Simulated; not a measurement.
Planning a run of the program on In2S3 (Imm2). The input:

```yaml
crystal:
  lattice:
    - [-1.984383, 6.04316297, 2.79250246]
    - [1.984383, -6.04316297, 2.79250246]
    - [1.984383, 6.04316297, -2.79250246]
  atoms:
    - { symbol: In, position: [0.8347406, 0.99162093, 0.84311967] }
    - { symbol: In, position: [0.14850126, 0.99162093, 0.15688033] }
    - { symbol: S, position: [0.10597994, 0.76854349, 0.33743646] }
    - { symbol: S, position: [0.43110704, 0.76854349, 0.66256354] }
    - { symbol: S, position: [0.72967216, 0.72967216, 0.0] }
kpoints:
  mp_grid: { grid: [6, 6, 6] }
hamiltonian:
  xc: lda
  pseudopotentials: { kind: paw, paw: { folder: soft_1 }, xc_functional: pbe }
scf:
  occupations: { method: fixed }
gw:
  n_empty_bands: 1060
  ecut_chi: 230.0
  qp_bands: [v2, c2]
  qp_kpoints: band_edges
  screening: { model: contour_deformation }
```

```sh
dft run input.yaml --threads 2 --pin off --max-ram 73728MiB --backend cuda --events-out ev --progress --plain --runs-dir out --devices 1 --max-vram 13GiB
```

Q: How long will it take on 1 × NVIDIA H100 80GB HBM3 (shared by 6 runs) with 2 threads of AMD EPYC 7R13 (Zen 3), shared host, and how much memory?

It took 22 min; on shared hardware allow 11 min to 44 min. Peak host memory was 13 GiB. The sizes that set the cost: 2627 plane waves a state, 46 irreducible k points, 1082 bands summed, 1053 plane waves in the screening and 9 SCF cycles.

The screening grows as filled bands × empty bands × pairs of k points, times the square of the screening basis for the matrix.

[Paths, hosts, dates, memory and timing lines, banners, echoed tables and standing remarks are left out of the program output.]

[Logs are printed without paths, hosts, clocks, repeated set-up lines and the standing remarks that a program may print on its own settings, such as how far it seeks lower states.]

[Runs of the session that timed out or met a known fault of the program may be left out.]

[Cells called generated may have been cut or substituted from an entry of the Crystallography Open Database or the Materials Project.]

[Hosts, paths, dates, database ids (printed as entryN), source tags and the programs' standing remarks are cut or masked in the printed files.]
